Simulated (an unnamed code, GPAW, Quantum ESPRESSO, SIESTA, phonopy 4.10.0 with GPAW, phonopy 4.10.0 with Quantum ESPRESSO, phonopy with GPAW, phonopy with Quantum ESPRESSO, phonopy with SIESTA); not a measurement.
**ScGa3 (Pm-3m): frozen phonons in the unit cell**

Is this structure of ScGa3 (Pm-3m) stable at the zone centre, and do the programs agree?

Calculated with Quantum ESPRESSO 7.5; DFT LDA, scalar-relativistic, plane waves, JTH PAW pseudopotentials (first level).

Most raw output is cut from this account.

## 1. The starting structure

The structure is cubic, space group Pm-3m (No. 221). Conventional cell: a = 4.095 Å, b = 4.095 Å, c = 4.095 Å, α = 90.00°, β = 90.00°, γ = 90.00°. Sc has 12 Ga at 2.90 Å nearest. Ga has 4 Sc at 2.90 Å and 8 Ga at 2.90 Å nearest. Farther neighbours are not listed.

## 2. A probe with smearing

A cheap run with smearing and empty bands tells whether the crystal has a gap, which sets the smearing width and the k meshes later on.

This step: DFT LDA, scalar-relativistic, plane waves, PAW; PAW set soft_1 (unnamed code).

File input.yaml:

```yaml
crystal:
  lattice:
    - [4.095, 0.0, 0.0]
    - [0.0, 4.095, 0.0]
    - [0.0, 0.0, 4.095]
  atoms:
    - { symbol: Sc, position: [0.0, 0.0, 0.0] }
    - { symbol: Ga, position: [0.0, 0.5, 0.5] }
    - { symbol: Ga, position: [0.5, 0.0, 0.5] }
    - { symbol: Ga, position: [0.5, 0.5, 0.0] }
kpoints:
  mp_grid: { grid: [4, 4, 4] }
hamiltonian:
  xc: lda
  pseudopotentials: { kind: paw, paw: { folder: soft_1 }, xc_functional: pbe }
scf:
  occupations: { method: gaussian, width: 0.1 }
output:
  forces: true
  stress: true
  eigenvalues: true
```

Launch:

```
$ dft run input.yaml --threads 4 --pin off --max-ram 9216MiB --backend cpu --events-out ev --progress --plain --runs-dir out
```

It took 2.4 s on 4 threads of Intel Xeon at 2.70GHz, shared host; peak memory 0.37 GiB; 2.5 s of CPU time.

Numbers from this step:

```
pressure          : -4.495 GPa
volume per atom   : 17.17 Å³
gap on the k-mesh : 0 eV
```

No gap opens on this mesh, so smearing is kept; the start stands at -4.5 GPa.

## 3. Relaxing the cell, Quantum ESPRESSO LDA

A level has its own equilibrium cell, which is sought here; levels that aren't relaxed below take the first one's cell. Plane waves with JTH PAW potentials: the basis doesn't move with the atoms and converges with the cutoff.

This step: DFT LDA, scalar-relativistic, plane waves, JTH PAW pseudopotentials (Quantum ESPRESSO 7.5).

File relax.py:

```python
import os
import numpy as np
from ase.io import read, write
from ase.calculators.espresso import Espresso, EspressoProfile
from ase.constraints import FixSymmetry
from ase.optimize import BFGS
from ase.filters import FrechetCellFilter

def calculator(label):
    return Espresso(profile=EspressoProfile(command='mpirun -n 4 pw.x -nk 4', pseudo_dir=os.path.abspath('pseudo')), directory=label,
                    pseudopotentials={'Sc': 'Sc.upf', 'Ga': 'Ga.upf'}, kpts=(10, 10, 10),
                    input_data=dict(ecutwfc=68.0, ecutrho=340.0, occupations='smearing', smearing='fd', degauss=0.00735, conv_thr=1e-10,
                                    mixing_beta=0.7, electron_maxstep=200, tprnfor=True, tstress=True))

atoms = read('POSCAR')
atoms.set_constraint(FixSymmetry(atoms, symprec=1e-3))
atoms.calc = calculator('relax')
opt = BFGS(FrechetCellFilter(atoms), trajectory='relax.traj')
if not opt.run(fmax=0.002, steps=80):
    raise RuntimeError('relaxation not converged')
print('cell', atoms.cell.cellpar().round(4), 'volume per atom', round(atoms.get_volume() / len(atoms), 4))
```

File POSCAR:

```
Sc Ga
 1.0000000000000000
     4.0949999999999998    0.0000000000000000    0.0000000000000000
     0.0000000000000000    4.0949999999999998    0.0000000000000000
     0.0000000000000000    0.0000000000000000    4.0949999999999998
 Sc  Ga 
   1   3
Direct
  0.0000000000000000  0.0000000000000000  0.0000000000000000
  0.0000000000000000  0.5000000000000000  0.5000000000000000
  0.5000000000000000  0.0000000000000000  0.5000000000000000
  0.5000000000000000  0.5000000000000000  0.0000000000000000
```

Launch:

```
$ python relax.py
```

Hardware: 4 MPI ranks.

Relaxation path:

```csv
step,energy less that of the first step (eV),volume (Å³)
1,0.0000,68.67
2,-0.0144,68.23
3,-0.0843,63.56
4,-0.0852,63.99
5,-0.0852,63.96
```

```csv
"conventional cell, symmetrised",before,after,change
a (Å),4.095,3.999,-2.3 %
b (Å),4.095,3.999,-2.3 %
c (Å),4.095,3.999,-2.3 %
volume (Å³/atom),17.17,15.99,-6.9 %
```

Final coordinates:

```
CELL_PARAMETERS angstrom
3.99915 0.00000 0.00000
0.00000 3.99915 0.00000
0.00000 0.00000 3.99915
ATOMIC_POSITIONS crystal
Sc 0.00000 0.00000 0.00000
Ga 0.00000 0.50000 0.50000
Ga 0.50000 0.00000 0.50000
Ga 0.50000 0.50000 0.00000
```

Numbers from this step:

| Property | Result |
| --- | --- |
| volume per atom | 15.99 Å³ |

The cutoff is raised for this step, since the stress converges more slowly than the forces and a low one would shrink the cell.

## 4. Forces on displaced atoms, Quantum ESPRESSO LDA (own cell)

At the zone centre all cells move alike, so single atoms of the unit cell are moved, by 0.02 Å along the few directions that symmetry leaves unlike.

File forces.py:

```python
import os
import numpy as np
from ase.io import read, write
from ase.calculators.espresso import Espresso, EspressoProfile
from glob import glob

def calculator(label):
    return Espresso(profile=EspressoProfile(command='mpirun -n 4 pw.x -nk 4', pseudo_dir=os.path.abspath('pseudo')), directory=label,
                    pseudopotentials={'Sc': 'Sc.upf', 'Ga': 'Ga.upf'}, kpts=(10, 10, 10),
                    input_data=dict(ecutwfc=50.0, ecutrho=250.0, occupations='smearing', smearing='fd', degauss=0.00735, conv_thr=1e-10,
                                    mixing_beta=0.7, electron_maxstep=200, tprnfor=True, tstress=False))

forces = []
for name in sorted(glob('POSCAR-*')):
    atoms = read(name, format='vasp')
    atoms.calc = calculator(name.replace('POSCAR', 'disp'))
    forces.append(atoms.get_forces())
    print(name, 'energy', round(atoms.get_potential_energy(), 6), 'eV  largest force', round(float(abs(forces[-1]).max()), 5), 'eV/A', flush=True)
np.save('forces.npy', np.array(forces))
```

File POSCAR:

```
Sc Ga
 1.0000000000000000
     3.9991531000000000    0.0000000000000000    0.0000000000000000
     0.0000000000000000    3.9991531000000000    0.0000000000000000
     0.0000000000000000    0.0000000000000000    3.9991531000000000
 Sc  Ga 
   1   3
Direct
  0.0000000000000000  0.0000000000000000  0.0000000000000000
  0.0000000000000000  0.5000000000000000  0.5000000000000000
  0.5000000000000000  0.0000000000000000  0.5000000000000000
  0.5000000000000000  0.5000000000000000  0.0000000000000000
```

File displace.py:

```python
import phonopy
from phonopy.interface.calculator import read_crystal_structure, write_supercells_with_displacements

cell, info = read_crystal_structure('POSCAR', interface_mode='vasp')
ph = phonopy.Phonopy(cell, supercell_matrix=[1, 1, 1], primitive_matrix='P')
ph.generate_displacements(distance=0.02)
write_supercells_with_displacements('vasp', ph.supercell, ph.supercells_with_displacements)
ph.save('phonopy_disp.yaml')
print(len(ph.supercells_with_displacements), 'displaced supercells of', len(ph.supercell), 'atoms')
```

Launch:

```
$ python displace.py
$ python forces.py
```

The largest force components lie between 0.077 and 0.17 eV/Å. The forces are taken at 50 Ry, well under the cutoff of the relaxation, so they carry a larger basis error.

## 5. From forces to phonons, Quantum ESPRESSO LDA (own cell)

Forces over shifts give the constants, symmetry fills in the rest, and the drift of the forces is removed so that the acoustic modes vanish at Γ.

File phonons.py:

```python
import numpy as np
import phonopy

ph = phonopy.load('phonopy_disp.yaml', produce_fc=False, is_nac=False)
f = np.load('forces.npy')
ph.forces = f - f.mean(axis=1, keepdims=True)
ph.produce_force_constants()
ph.symmetrize_force_constants()
ph.run_qpoints([[0, 0, 0]])
print('THz', np.round(ph.qpoints.frequencies[0], 3))
ph.set_irreps([0, 0, 0], degeneracy_tolerance=0.05)
ph.show_irreps()
```

Launch:

```
$ python phonons.py
```

Worked out from the results:

| Property | Result |
| --- | --- |
| highest optical zone-centre mode (no LO-TO term) | 264.0 cm⁻¹ |
| lowest optical zone-centre mode | 137.0 cm⁻¹ |

No LO-TO term; unit eigenvectors of the mass-weighted matrix. The modes at Γ (shares of kinetic energy by element, %):

```csv
mode,frequency (cm⁻¹),Sc %,Ga %
1,0.0,18,82
2,0.0,18,82
3,0.0,18,82
4,137.0,0,100
5,137.0,0,100
6,137.0,0,100
7,137.6,14,86
8,137.6,14,86
9,137.6,14,86
10,264.0,69,31
11,264.0,69,31
12,264.0,69,31
```

Displacements in mode 4 (137.0 cm⁻¹), the largest set to 1:
```
Sc1  0.00  0.00  0.00
Ga2  0.00  0.00 -1.00
Ga3 -0.03  0.00  1.00
Ga4  0.03  0.00  0.00
```

Displacements in mode 7 (137.6 cm⁻¹), the largest set to 1:
```
Sc1  0.02 -0.55 -0.49
Ga2 -0.04 -0.32 -0.29
Ga3  0.01  1.00 -0.29
Ga4  0.01 -0.32  0.89
```

The lowest optical mode at Γ lies at 137 cm⁻¹.

## 6. Relaxing the cell, GPAW LDA

A level has its own equilibrium cell, which is sought here; levels that aren't relaxed below take the first one's cell. Plane waves don't move with the atoms and converge with the cutoff; the PAW setups add fixed atomic parts.

This step: DFT LDA, scalar-relativistic, plane waves, GPAW PAW setups (GPAW 26.7.0).

File relax.py:

```python
import os
import numpy as np
from ase.io import read, write
from gpaw import GPAW, PW, FermiDirac
from ase.constraints import FixSymmetry
from ase.optimize import BFGS
from ase.filters import FrechetCellFilter

def calculator(label):
    return GPAW(mode=PW(650), xc='LDA', kpts={'size': (10, 10, 10), 'gamma': True}, occupations=FermiDirac(0.1),
                convergence={'forces': 1e-4, 'density': 1e-7}, maxiter=200, txt=label + '.txt')

atoms = read('POSCAR')
atoms.set_constraint(FixSymmetry(atoms, symprec=1e-3))
atoms.calc = calculator('relax')
opt = BFGS(FrechetCellFilter(atoms), trajectory='relax.traj')
if not opt.run(fmax=0.002, steps=80):
    raise RuntimeError('relaxation not converged')
print('cell', atoms.cell.cellpar().round(4), 'volume per atom', round(atoms.get_volume() / len(atoms), 4))
```

POSCAR is that of step 4.

Launch:

```
$ mpirun -n 4 gpaw python relax.py
```

Step by step:

| step | energy less that of the first step (eV) | volume (Å³) |
| --- | --- | --- |
| 1 | 0.0000 | 63.96 |
| 2 | -0.0001 | 63.99 |
| 3 | -0.0004 | 64.25 |

| conventional cell, symmetrised | before | after | change |
| --- | --- | --- | --- |
| a (Å) | 3.999 | 4.005 | +0.1 % |
| b (Å) | 3.999 | 4.005 | +0.1 % |
| c (Å) | 3.999 | 4.005 | +0.1 % |
| volume (Å³/atom) | 15.99 | 16.06 | +0.4 % |

The relaxed structure:

```
CELL_PARAMETERS angstrom
4.00510 0.00000 0.00000
0.00000 4.00510 0.00000
0.00000 0.00000 4.00510
ATOMIC_POSITIONS crystal
Sc 0.00000 0.00000 0.00000
Ga 0.00000 0.50000 0.50000
Ga 0.50000 0.00000 0.50000
Ga 0.50000 0.50000 0.00000
```

Worked out from the results:

```yaml
volume_per_atom: 16.06 Å³
```

Its volume is 0.4 % above that of the first level. The cutoff is raised for this step, since the stress converges more slowly than the forces and a low one would shrink the cell.

## 7. Forces on displaced atoms, GPAW LDA (own cell)

File forces.py:

```python
import os
import numpy as np
from ase.io import read, write
from gpaw import GPAW, PW, FermiDirac
from glob import glob
from ase.parallel import parprint, world

def calculator(label):
    return GPAW(mode=PW(600), xc='LDA', kpts={'size': (10, 10, 10), 'gamma': True}, occupations=FermiDirac(0.1),
                convergence={'forces': 1e-4, 'density': 1e-7}, maxiter=200, txt=label + '.txt')

forces = []
for name in sorted(glob('POSCAR-*')):
    atoms = read(name, format='vasp')
    atoms.calc = calculator(name.replace('POSCAR', 'disp'))
    forces.append(atoms.get_forces())
    parprint(name, 'energy', round(atoms.get_potential_energy(), 6), 'eV  largest force', round(float(abs(forces[-1]).max()), 5), 'eV/A', flush=True)
if world.rank == 0:
    np.save('forces.npy', np.array(forces))
```

File POSCAR:

```
Sc Ga
 1.0000000000000000
     4.0051022000000005    0.0000000000000000    0.0000000000000000
     0.0000000000000000    4.0051022000000005    0.0000000000000000
     0.0000000000000000    0.0000000000000000    4.0051022000000005
 Sc  Ga 
   1   3
Direct
  0.0000000000000000  0.0000000000000000  0.0000000000000000
  0.0000000000000000  0.5000000000000000  0.5000000000000000
  0.5000000000000000  0.0000000000000000  0.5000000000000000
  0.5000000000000000  0.5000000000000000  0.0000000000000000
```

displace.py is that of step 4.

Launch:

```
$ python displace.py
$ mpirun -n 4 gpaw python forces.py
```

Numbers from this step:

```
net force left over, by displaced cell : 0, 0 eV/Å
```

The largest force components lie between 0.079 and 0.16 eV/Å.

## 8. Force constants by phonopy, GPAW LDA (own cell)

phonons.py is that of step 5.

Launch:

```
$ python phonons.py
```

Worked out from the results:

- highest optical zone-centre mode (no LO-TO term): 262.2 cm⁻¹
- lowest optical zone-centre mode: 138.1 cm⁻¹

No LO-TO term; unit eigenvectors of the mass-weighted matrix. Modes at Γ, with each element's share of the kinetic energy:

```csv
mode,frequency (cm⁻¹),symmetry,Sc %,Ga %
1,0.0,T1u,18,82
2,0.0,T1u,18,82
3,0.0,T1u,18,82
4,138.1,T2u,0,100
5,138.1,T2u,0,100
6,138.1,T2u,0,100
7,144.7,T1u,15,85
8,144.7,T1u,15,85
9,144.7,T1u,15,85
10,262.2,T1u,67,33
11,262.2,T1u,67,33
12,262.2,T1u,67,33
```

The highest optical mode goes from 264.0 cm⁻¹ in the first level to 262.2 cm⁻¹, in a cell 0.4 % larger.

## 9. The two compared: Quantum ESPRESSO LDA JTH PAW 50 (own cell) and GPAW LDA 600 (own cell)

Modes are matched by rank at each shared wavevector, so modes of unlike symmetry can be paired where their order differs.

Worked out from the results:

```yaml
root_mean_square_difference: 4.25 cm⁻¹
largest_difference: 7.06 cm⁻¹
```

Mode numbers are those of the first run; the acoustic modes at Γ are left out. Frequencies side by side, by row:

```
q (reciprocal lattice)  mode  Quantum ESPRESSO LDA JTH PAW 50 (own cell) (cm⁻¹)  GPAW LDA 600 (own cell) (cm⁻¹)
                 0 0 0     4                                                137                           138.1
                 0 0 0     5                                                137                           138.1
                 0 0 0     6                                                137                           138.1
                 0 0 0     7                                              137.6                           144.7
                 0 0 0     8                                              137.6                           144.7
                 0 0 0     9                                              137.6                           144.7
                 0 0 0    10                                                264                           262.2
                 0 0 0    11                                                264                           262.2
                 0 0 0    12                                                264                           262.2
```

The largest difference on the solved modes is 7.1 cm⁻¹, 2.7 % of the first level's highest frequency, between 138 and 145 cm⁻¹ as paired by rank.

## 10. Relaxing the cell, SIESTA LDA DZP

A level has its own equilibrium cell, which is sought here; levels that aren't relaxed below take the first one's cell. Strictly confined atomic orbitals (DZP) keep the basis small; forces then carry an error of the basis and a ripple from the real-space grid.

This step: DFT LDA, numerical atomic orbitals (DZP), PseudoDojo norm-conserving pseudopotentials converted to PSML (SIESTA 5.4.2).

File relax.py:

```python
import os
import numpy as np
from ase.io import read, write
from ase.units import Rydberg
from ase.calculators.siesta import Siesta
from ase.calculators.siesta.parameters import Species
from ase.constraints import FixSymmetry
from ase.optimize import BFGS
from ase.filters import FrechetCellFilter

def calculator(label):
    return Siesta(label='siesta', directory=label, command='mpirun -n 4 siesta < PREFIX.fdf > PREFIX.out', xc='PW92', basis_set='DZP',
                  energy_shift=0.005 * Rydberg, mesh_cutoff=800 * Rydberg, spin='non-polarized', pseudo_path=os.path.abspath('pseudo'), symlink_pseudos=True,
                  species=[Species(symbol=e, basis_set='DZP', pseudopotential=e + '.psml') for e in ['Sc', 'Ga']],
                  fdf_arguments={'kgrid.MonkhorstPack': ['10 0 0 0.0', '0 10 0 0.0', '0 0 10 0.0'], 'SCF.DM.Tolerance': 1e-6, 'MaxSCFIterations': 200, 'SCF.MustConverge': True,
                                 'ElectronicTemperature': '0.1 eV', 'SCF.Mixer.Weight': 0.2, 'SCF.Mixer.History': 8, 'Diag.ParallelOverK': True,
                                 'Grid.CellSampling': ['0.5 0.5 0.0', '0.5 0.0 0.5', '0.0 0.5 0.5']})

atoms = read('POSCAR')
atoms.set_constraint(FixSymmetry(atoms, symprec=1e-3))
atoms.calc = calculator('relax')
opt = BFGS(FrechetCellFilter(atoms), trajectory='relax.traj')
if not opt.run(fmax=0.002, steps=80):
    raise RuntimeError('relaxation not converged')
print('cell', atoms.cell.cellpar().round(4), 'volume per atom', round(atoms.get_volume() / len(atoms), 4))
```

File POSCAR:

```
Sc Ga
 1.0000000000000000
     3.9991531000000000    0.0000000000000000    0.0000000000000000
     0.0000000000000000    3.9991531000000000    0.0000000000000000
     0.0000000000000000    0.0000000000000000    3.9991531000000000
 Sc  Ga 
   1   3
Direct
  0.0000000000000000  0.0000000000000000  0.0000000000000000
  0.0000000000000000  0.5000000000000000  0.5000000000000000
  0.5000000000000000  0.0000000000000000  0.5000000000000000
  0.5000000000000000  0.5000000000000000  0.0000000000000000
```

Launch:

```
$ python relax.py
```

Step by step:

```
step  energy less that of the first step (eV)  volume (Å³)
   1                                   0.0000        63.96
   2                                  -0.0013        64.08
   3                                  -0.0069        65.24
```

```
conventional cell, symmetrised  before  after  change
                         a (Å)   3.999  4.026  +0.7 %
                         b (Å)   3.999  4.026  +0.7 %
                         c (Å)   3.999  4.026  +0.7 %
              volume (Å³/atom)   15.99  16.31  +2.0 %
```

The relaxed structure:

```
Sc Ga
1.0
     4.02557    0.00000    0.00000
     0.00000    4.02557    0.00000
     0.00000    0.00000    4.02557
Sc Ga
1 3
Direct
  0.00000 0.00000 0.00000
  0.00000 0.50000 0.50000
  0.50000 0.00000 0.50000
  0.50000 0.50000 0.00000
```

Worked out from the results:

- volume per atom: 16.31 Å³

Its volume is 2.0 % above that of the first level.

[end of part 1 of 2]

[Host names and launcher messages were left out of these logs when they were recorded.]

[Logs are printed without paths, hosts, clocks, repeated set-up lines and the standing remarks that a program may print on its own settings, such as how far it seeks lower states.]

[Hosts, paths, dates, database ids (printed as entryN), source tags and the programs' standing remarks are cut or masked in the printed files.]
